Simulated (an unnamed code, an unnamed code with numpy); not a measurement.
## GaN: strain of the first free axis against imposed strain, fitted and tested on a withheld row

The database entry behind the starting cell differs from later determinations by our own check (about 0.3 % short, ideal inner coordinate), so it need not match the best structure at ambient conditions.

System: GaN, 2 Ga and 2 N in the cell. From the study “GaN under biaxial strain, [001] free”.

Method: DFT r2SCAN, scalar-relativistic, plane waves, PAW; PAW set soft_1 (unnamed code). Settings shared by all rows: cutoff 600 eV, 9×9×4 k-mesh. Under compression the gap changes by +36 meV for each per cent of compression (line through 5 points, worst residual 4 meV). Under tension the gap changes by -130 meV for each per cent of tension (line through 5 points, worst residual 15 meV). Semilocal functionals usually give gaps that are too small, and light masses that are too light along with them. Spin–orbit coupling is left out, which can shift and split bands of the heavier elements.

In-plane strain imposed, axis [001] free.

Results; the value marked ? is withheld:

| imposed strain | strain of the first free axis |
| --- | --- |
| -0.02 | 0.00955 |
| -0.015 | 0.00712 |
| -0.01 | 0.00474 |
| -0.005 | 0.00237 |
| 0 | 0.00000 |
| 0.005 | -0.00237 |
| 0.01 | ? |
| 0.015 | -0.00704 |
| 0.02 | -0.00938 |

**Question.** Choose a law, fit it, and give the withheld strain of the first free axis (imposed strain = 0.01).

**Law.** Within linear elasticity a free axis answers in proportion to the imposed strain x; a constant takes up the residual stress of the start and a quadratic term the anharmonic part. In symbols, η = c0 + c1 x + c2 x².

**Fit.** Least squares on 8 rows gives c0 = -5.8685e-6, c1 = -0.472813 and c2 = 0.220585.

| imposed strain | computed | fit | computed − fit |
| --- | --- | --- | --- |
| -0.02 | 0.00955 | 0.009539 | 0.000011 |
| -0.015 | 0.00712 | 0.007136 | -0.000016 |
| -0.01 | 0.00474 | 0.004744 | -0.000004 |
| -0.005 | 0.00237 | 0.002364 | 0.000006 |
| 0 | 0.00000 | -0.000006 | 0.000006 |
| 0.005 | -0.00237 | -0.002364 | -0.000006 |
| 0.015 | -0.00704 | -0.007048 | 0.000008 |
| 0.02 | -0.00938 | -0.009374 | -0.000006 |

The ratio is c1 = -0.473.

**Prediction.** At imposed strain = 0.01 the law predicts -0.004712. The computed value is -0.00474, 0.000028 below the prediction (0.6 % of it). The row lies between fitted rows, so this is an interpolation. The miss is 3.2 times the rms residual of the fit, 0.000009.

Measured cost of this study's runs, whether or not they are used above (unnamed code, r2SCAN, GaN, 4 atoms, cutoff 600 eV), all on 4 threads of Intel Xeon at 2.50GHz (Skylake/Cascade Lake), shared host:

| run | k-mesh | dense mesh | runs | wall time |
| --- | --- | --- | --- | --- |
| SCF | 6×6×4 | – | 1 | 9.7 s |
| cell relaxation | 9×9×4 | – | 2 | 25 to 60 s each |
| relaxation of atoms | 9×9×4 | – | 14 | 25 to 41 s each |
| SCF, dense-mesh levels and bands, from a saved state | 9×9×4 | 18×18×8 | 9 | 18 to 30 s each |
| SCF and states at listed k-points, from a saved state | 9×9×4 | – | 9 | 12 to 19 s each |

Each time is that of one step. Some steps read the files of earlier runs, which need not all be listed here.

[Hosts, paths, dates, database ids (printed as entryN), source tags and the programs' standing remarks are cut or masked in the printed files.]
